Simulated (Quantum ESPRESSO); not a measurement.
# CaSe (Fm-3m): a volume series of phonon spectra, part 2 of 8

Aim: how the vibrations of CaSe shift with volume, and the expansion that follows.

What experiment has found for this phase:
- heat capacity C_P per formula unit 48.1 J/mol/K near room temperature (given in “High-Throughput Prediction of Finite-Temperature Properties using the Quasi-Harmonic Approximation”, 2016, arXiv:1603.06924)

Quantum ESPRESSO 7.5; DFT LDA, scalar-relativistic, plane waves, GBRV ultrasoft pseudopotentials.

So far. Step 2 (A first coarse run): The start is under -3.1 GPa at this level and looks like an insulator or semiconductor on this mesh.

The database entry behind the starting cell differs from later determinations by our own check (0.1 to 0.3 % short, probably kX units), so it need not match the best structure at ambient conditions.

### Step 3. Relaxation

The vibrations must be taken about the equilibrium of this functional, not about the starting cell, so the structure is relaxed.

relax.in reads:

```
 &control
    calculation='vc-relax',
    prefix='x',
    outdir='./tmp',
    pseudo_dir='./pseudo',
    tprnfor=.true.,
    tstress=.true.,
    forc_conv_thr=2.0d-05,
    etot_conv_thr=1.0d-07,
    nstep=40,
 /
 &system
    ibrav=0,
    nat=2,
    ntyp=2,
    ecutwfc=40.0,
    ecutrho=240.0,
    occupations='fixed',
    nbnd=10,
 /
 &electrons
    conv_thr=1.0d-11,
    mixing_beta=0.7,
    electron_maxstep=100,
 /
 &ions
 /
 &cell
    press_conv_thr=0.1,
 /
ATOMIC_SPECIES
 Ca     40.0780  Ca.upf
 Se     78.9710  Se.upf
CELL_PARAMETERS angstrom
     0.000000000    2.956000000    2.956000000
     2.956000000    0.000000000    2.956000000
     2.956000000    2.956000000    0.000000000
ATOMIC_POSITIONS crystal
 Ca     0.000000000   0.000000000   0.000000000
 Se     0.500000000   0.500000000   0.500000000
K_POINTS automatic
 6 6 6 0 0 0
```

Command:

```sh
OMP_NUM_THREADS=1 mpirun -n 8 pw.x -nk 8 -in relax.in > relax.out
```

The program printed:

```text
[banner, memory and clock lines left out]
Program PWSCF v.7.5

     Message from routine setup:
     using ibrav=0 with symmetry is DISCOURAGED, use correct ibrav instead

     G-vector sticks info

     bravais-lattice index     =            0
     lattice parameter (alat)  =       7.8998  a.u.
     unit-cell volume          =     348.6100 (a.u.)^3
     number of atoms/cell      =            2
     number of atomic types    =            2
     number of electrons       =        16.00
     number of Kohn-Sham states=           10
     kinetic-energy cutoff     =      40.0000  Ry
     charge density cutoff     =     240.0000  Ry
     scf convergence threshold =      1.0E-11
     mixing beta               =       0.7000
     number of iterations used =            8  plain     mixing
     energy convergence thresh.=      1.0E-07
     force convergence thresh. =      2.0E-05
     press convergence thresh. =      1.0E-01
     Exchange-correlation= SLA  PZ   NOGX NOGC
                           (   1   1   0   0   0   0   0)
     nstep                     =           40

     celldm(1)=   7.899840  celldm(2)=   0.000000  celldm(3)=   0.000000
     celldm(4)=   0.000000  celldm(5)=   0.000000  celldm(6)=   0.000000

     crystal axes: (cart. coord. in units of alat)
               a(1) = (   0.000000   0.707107   0.707107 )
               a(2) = (   0.707107   0.000000   0.707107 )
               a(3) = (   0.707107   0.707107   0.000000 )

     reciprocal axes: (cart. coord. in units 2 pi/alat)
               b(1) = ( -0.707107  0.707107  0.707107 )
               b(2) = (  0.707107 -0.707107  0.707107 )
               b(3) = (  0.707107  0.707107 -0.707107 )

     PseudoPot. # 1 for Ca read from file:
     ./pseudo/Ca.upf
     Pseudo is Ultrasoft + core correction, Zval = 10.0
     Using radial grid of  845 points,  6 beta functions with:
                l(1) =   0
                l(2) =   0
                l(3) =   1
                l(4) =   1
                l(5) =   2
                l(6) =   2
     Q(r) pseudized with  8 coefficients,  rinner =    1.500   1.500   1.500
                                                       1.500   1.500

     PseudoPot. # 2 for Se read from file:
     ./pseudo/Se.upf
     Pseudo is Ultrasoft + core correction, Zval =  6.0
     Using radial grid of  877 points,  6 beta functions with:
                l(1) =   0
                l(2) =   0
                l(3) =   1
                l(4) =   1
                l(5) =   2
                l(6) =   2
     Q(r) pseudized with  8 coefficients,  rinner =    1.300   1.300   1.300
                                                       1.300   1.300

     atomic species   valence    mass     pseudopotential
     Ca               10.00    40.07800     Ca( 1.00)
     Se                6.00    78.97100     Se( 1.00)

     48 Sym. Ops., with inversion, found

   Cartesian axes

     site n.     atom                  positions (alat units)
         1        Ca     tau(   1) = (   0.0000000   0.0000000   0.0000000  )
         2        Se     tau(   2) = (   0.7071068   0.7071068   0.7071068  )

     number of k points=    16
                       cart. coord. in units 2pi/alat
        k(    1) = (   0.0000000   0.0000000   0.0000000), wk =   0.0092593
        k(    2) = (   0.1178511   0.1178511  -0.1178511), wk =   0.0740741
        k(    3) = (   0.2357023   0.2357023  -0.2357023), wk =   0.0740741
        k(    4) = (  -0.3535534  -0.3535534   0.3535534), wk =   0.0370370
        k(    5) = (   0.2357023   0.0000000  -0.0000000), wk =   0.0555556
        k(    6) = (   0.3535534   0.1178511  -0.1178511), wk =   0.2222222
        k(    7) = (  -0.2357023  -0.4714045   0.4714045), wk =   0.2222222
        k(    8) = (  -0.1178511  -0.3535534   0.3535534), wk =   0.2222222
        k(    9) = (   0.0000000  -0.2357023   0.2357023), wk =   0.1111111
        k(   10) = (   0.4714045   0.0000000  -0.0000000), wk =   0.0555556
        k(   11) = (  -0.1178511  -0.5892557   0.5892557), wk =   0.2222222
        k(   12) = (  -0.0000000  -0.4714045   0.4714045), wk =   0.1111111
        k(   13) = (  -0.7071068   0.0000000   0.0000000), wk =   0.0277778
        k(   14) = (  -0.2357023  -0.4714045   0.7071068), wk =   0.2222222
        k(   15) = (  -0.1178511  -0.3535534   0.5892557), wk =   0.2222222
        k(   16) = (  -0.7071068   0.2357023   0.0000000), wk =   0.1111111

     Dense  grid:    22075 G-vectors     FFT dimensions: (  40,  40,  40)

     Smooth grid:    11935 G-vectors     FFT dimensions: (  32,  32,  32)

     Initial potential from superposition of free atoms

     starting charge      15.9952, renormalised to      16.0000
     Starting wfcs are   14 randomized atomic wfcs

     per-process dynamical memory:    30.0 Mb

     Self-consistent Calculation

     iteration #  1     ecut=    40.00 Ry     beta= 0.70
     Davidson diagonalization with overlap
     ethr =  1.00E-02,  avg # of iterations =  2.0

     Threshold (ethr) on eigenvalues was too large:
     Diagonalizing with lowered threshold

     Davidson diagonalization with overlap
     ethr =  3.01E-04,  avg # of iterations =  2.1

     total energy              =    -118.39173283 Ry
     estimated scf accuracy    <       0.04368438 Ry

     iteration #  2     ecut=    40.00 Ry     beta= 0.70
     Davidson diagonalization with overlap
     ethr =  2.73E-04,  avg # of iterations =  2.5

     total energy              =    -118.40139095 Ry
     estimated scf accuracy    <       0.01133454 Ry

     iteration #  3     ecut=    40.00 Ry     beta= 0.70
     Davidson diagonalization with overlap
     ethr =  7.08E-05,  avg # of iterations =  2.9

     total energy              =    -118.40396561 Ry
     estimated scf accuracy    <       0.00027149 Ry

     iteration #  4     ecut=    40.00 Ry     beta= 0.70
     Davidson diagonalization with overlap
     ethr =  1.70E-06,  avg # of iterations =  9.4

     total energy              =    -118.40401250 Ry
     estimated scf accuracy    <       0.00005108 Ry

     iteration #  5     ecut=    40.00 Ry     beta= 0.70
     Davidson diagonalization with overlap
     ethr =  3.19E-07,  avg # of iterations =  3.4

     total energy              =    -118.40402415 Ry
     estimated scf accuracy    <       0.00000031 Ry

     iteration #  6     ecut=    40.00 Ry     beta= 0.70
     Davidson diagonalization with overlap
     ethr =  1.96E-09,  avg # of iterations = 11.5

     total energy              =    -118.40402748 Ry
     estimated scf accuracy    <       0.00000033 Ry

     iteration #  7     ecut=    40.00 Ry     beta= 0.70
     Davidson diagonalization with overlap
[...]
a(1) = (   0.000000   0.692732   0.692732 )
               a(2) = (   0.692732   0.000000   0.692732 )
               a(3) = (   0.692732   0.692732   0.000000 )

     reciprocal axes: (cart. coord. in units 2 pi/alat)
               b(1) = ( -0.721780  0.721780  0.721780 )
               b(2) = (  0.721780 -0.721780  0.721780 )
               b(3) = (  0.721780  0.721780 -0.721780 )

     PseudoPot. # 1 for Ca read from file:
     ./pseudo/Ca.upf
     Pseudo is Ultrasoft + core correction, Zval = 10.0
     Using radial grid of  845 points,  6 beta functions with:
                l(1) =   0
                l(2) =   0
                l(3) =   1
                l(4) =   1
                l(5) =   2
                l(6) =   2
     Q(r) pseudized with  8 coefficients,  rinner =    1.500   1.500   1.500
[...]
PseudoPot. # 2 for Se read from file:
     ./pseudo/Se.upf
     Pseudo is Ultrasoft + core correction, Zval =  6.0
     Using radial grid of  877 points,  6 beta functions with:
                l(1) =   0
                l(2) =   0
                l(3) =   1
                l(4) =   1
                l(5) =   2
                l(6) =   2
     Q(r) pseudized with  8 coefficients,  rinner =    1.300   1.300   1.300
[...]
atomic species   valence    mass     pseudopotential
     Ca               10.00    40.07800     Ca( 1.00)
     Se                6.00    78.97100     Se( 1.00)

     48 Sym. Ops., with inversion, found

   Cartesian axes

     site n.     atom                  positions (alat units)
         1        Ca     tau(   1) = (  -0.0000000  -0.0000000   0.0000000  )
         2        Se     tau(   2) = (   0.6927319   0.6927319   0.6927319  )

     number of k points=    16
                       cart. coord. in units 2pi/alat
[...]
k(    9) = (  -0.0000000  -0.2405933   0.2405933), wk =   0.1111111
        k(   10) = (   0.4811866   0.0000000  -0.0000000), wk =   0.0555556
        k(   11) = (  -0.1202967  -0.6014833   0.6014833), wk =   0.2222222
        k(   12) = (  -0.0000000  -0.4811866   0.4811866), wk =   0.1111111
        k(   13) = (  -0.7217800  -0.0000000   0.0000000), wk =   0.0277778
        k(   14) = (  -0.2405933  -0.4811866   0.7217800), wk =   0.2222222
        k(   15) = (  -0.1202967  -0.3608900   0.6014833), wk =   0.2222222
        k(   16) = (  -0.7217800   0.2405933   0.0000000), wk =   0.1111111

     Dense  grid:    20539 G-vectors     FFT dimensions: (  40,  40,  40)

     Smooth grid:    11191 G-vectors     FFT dimensions: (  32,  32,  32)

     Initial potential from superposition of free atoms

     starting charge      15.9952, renormalised to      16.0000
     Starting wfcs are   14 randomized atomic wfcs

     per-process dynamical memory:    33.6 Mb

     Self-consistent Calculation

[...]
total energy              =    -118.40453385 Ry
[...]
iteration #  3     ecut=    40.00 Ry     beta= 0.70
     Davidson diagonalization with overlap
     ethr =  4.67E-05,  avg # of iterations =  2.6

     total energy              =    -118.40626808 Ry
     estimated scf accuracy    <       0.00028878 Ry

     iteration #  4     ecut=    40.00 Ry     beta= 0.70
     Davidson diagonalization with overlap
     ethr =  1.80E-06,  avg # of iterations =  2.2

     total energy              =    -118.40629095 Ry
     estimated scf accuracy    <       0.00001440 Ry

     iteration #  5     ecut=    40.00 Ry     beta= 0.70
     Davidson diagonalization with overlap
     ethr =  9.00E-08,  avg # of iterations =  3.7

     total energy              =    -118.40629577 Ry
     estimated scf accuracy    <       0.00000007 Ry

     iteration #  6     ecut=    40.00 Ry     beta= 0.70
     Davidson diagonalization with overlap
     ethr =  4.60E-10,  avg # of iterations = 11.5

     total energy              =    -118.40629710 Ry
     estimated scf accuracy    <          5.5E-09 Ry

     iteration #  7     ecut=    40.00 Ry     beta= 0.70
     Davidson diagonalization with overlap
     ethr =  3.41E-11,  avg # of iterations =  4.6

     total energy              =    -118.40629710 Ry
     estimated scf accuracy    <          8.7E-10 Ry

     iteration #  8     ecut=    40.00 Ry     beta= 0.70
     Davidson diagonalization with overlap
     ethr =  5.45E-12,  avg # of iterations =  2.5

     total energy              =    -118.40629710 Ry
     estimated scf accuracy    <          6.7E-11 Ry

     iteration #  9     ecut=    40.00 Ry     beta= 0.70
     Davidson diagonalization with overlap
     ethr =  4.21E-13,  avg # of iterations =  4.6

     total energy              =    -118.40629710 Ry
     estimated scf accuracy    <          1.0E-12 Ry

     iteration # 10     ecut=    40.00 Ry     beta= 0.70
     Davidson diagonalization with overlap
     ethr =  1.00E-13,  avg # of iterations =  2.1

     End of self-consistent calculation

          k = 0.0000 0.0000 0.0000 (  1411 PWs)   bands (ev):

[...]
k = 0.1203 0.1203-0.1203 (  1399 PWs)   bands (ev):

[...]
k = 0.2406 0.2406-0.2406 (  1411 PWs)   bands (ev):

[...]
k = 0.2406 0.0000-0.0000 (  1391 PWs)   bands (ev):

[...]
k = 0.3609 0.1203-0.1203 (  1400 PWs)   bands (ev):

[...]
k =-0.2406-0.4812 0.4812 (  1411 PWs)   bands (ev):

[...]
k =-0.1203-0.3609 0.3609 (  1407 PWs)   bands (ev):

[...]
k =-0.0000-0.2406 0.2406 (  1380 PWs)   bands (ev):

   -32.7388 -14.0718 -14.0153 -13.9932  -5.2218   4.1888   5.4954   5.5037
    10.4582  10.5689

          k = 0.4812 0.0000-0.0000 (  1379 PWs)   bands (ev):

   -32.7345 -14.0863 -14.0254 -14.0254  -5.0902   3.7673   5.5747   5.5747
     8.4912  11.2428

          k =-0.1203-0.6015 0.6015 (  1386 PWs)   bands (ev):

   -32.7320 -14.1004 -14.0467 -14.0281  -4.9612   3.7473   4.8282   5.3384
     8.9518  11.8812

          k =-0.0000-0.4812 0.4812 (  1420 PWs)   bands (ev):

   -32.7320 -14.0935 -14.0730 -14.0162  -4.8714   3.7802   4.2063   5.1270
    10.2566  11.9108

          k =-0.7218-0.0000 0.0000 (  1388 PWs)   bands (ev):

   -32.7311 -14.1064 -14.0369 -14.0369  -5.0056   3.7317   5.4374   5.4374
     8.1453  11.4780

          k =-0.2406-0.4812 0.7218 (  1392 PWs)   bands (ev):

   -32.7337 -14.1006 -14.0412 -14.0155  -4.9607   3.6430   4.9098   5.1142
     9.8401  11.5246

          k =-0.1203-0.3609 0.6015 (  1404 PWs)   bands (ev):

   -32.7320 -14.1037 -14.0542 -14.0248  -4.8714   3.6829   4.4538   4.9543
    10.7902  10.8633

          k =-0.7218 0.2406 0.0000 (  1404 PWs)   bands (ev):

   -32.7311 -14.0889 -14.0542 -14.0449  -4.9180   3.9740   4.7131   4.7735
     9.5743  11.6491

     highest occupied, lowest unoccupied level (ev):     6.4402    8.1453

!    total energy              =    -118.40629710 Ry
     estimated scf accuracy    <          3.3E-14 Ry

     The total energy is the sum of the following terms:
     one-electron contribution =     -27.08437111 Ry
     hartree contribution      =      18.79973532 Ry
     xc contribution           =     -41.20314463 Ry
     ewald contribution        =     -68.91851668 Ry

     convergence has been achieved in  10 iterations

     Forces acting on atoms (cartesian axes, Ry/au):

     atom    1 type  1   force =     0.00000000    0.00000000    0.00000000
     atom    2 type  2   force =     0.00000000    0.00000000    0.00000000

     Total force =     0.000000     Total SCF correction =     0.000000

     Computing stress (Cartesian axis) and pressure

          total   stress  (Ry/bohr**3)                   (kbar)     P=       -0.05
  -0.00000031  -0.00000000   0.00000000           -0.05       -0.00        0.00
  -0.00000000  -0.00000031  -0.00000000           -0.00       -0.05       -0.00
  -0.00000000   0.00000000  -0.00000031           -0.00        0.00       -0.05

     XML data file, charge density, pseudopotentials, collected wavefunctions
```

Run time: 8 s. Hardware: 8 MPI ranks of Arm Neoverse V1, shared host.

Step by step:

```csv
step,energy less that of the first step (eV),largest force (eV/Å),volume (Å³)
1,0.0000,0.0000,51.66
2,-0.0140,0.0000,50.84
3,-0.0275,0.0000,49.63
4,-0.0313,0.0000,48.49
5,-0.0314,0.0000,48.57
6,-0.0314,0.0000,48.57
7,-0.0309,0.0000,48.57
```

```csv
"conventional cell, symmetrised",before,after,change
a (Å),5.912,5.792,-2.0 %
b (Å),5.912,5.792,-2.0 %
c (Å),5.912,5.792,-2.0 %
volume (Å³/atom),25.83,24.29,-6.0 %
```

Final coordinates:

```cif
data_structure
_symmetry_space_group_name_H-M 'P 1'
_symmetry_Int_Tables_number 1
_cell_length_a 4.0954
_cell_length_b 4.0954
_cell_length_c 4.0954
_cell_angle_alpha 60.000
_cell_angle_beta 60.000
_cell_angle_gamma 60.000
_cell_volume 48.57
loop_
_atom_site_label
_atom_site_type_symbol
_atom_site_fract_x
_atom_site_fract_y
_atom_site_fract_z
_atom_site_occupancy
Ca1 Ca 0.00000 0.00000 0.00000 1
Se2 Se 0.50000 0.50000 0.50000 1
```

Numbers from this step:

```
volume per atom   : 24.29 Å³
pressure          : -0.005 GPa
gap on the k-mesh : 1.705 eV
```

After the last step pw.x solved the final cell once more on a basis chosen for it, which moves the energy without moving the atoms.

[end of part 2 of 8]

[Logs are printed without paths, hosts, clocks, repeated set-up lines and the standing remarks that a program may print on its own settings, such as how far it seeks lower states.]

[Hosts, paths, dates, database ids (printed as entryN), source tags and the programs' standing remarks are cut or masked in the printed files.]

[A step with changed settings may run another functional than the one named; its input shows which.]

[Of the runs on displaced cells, only some may be shown.]
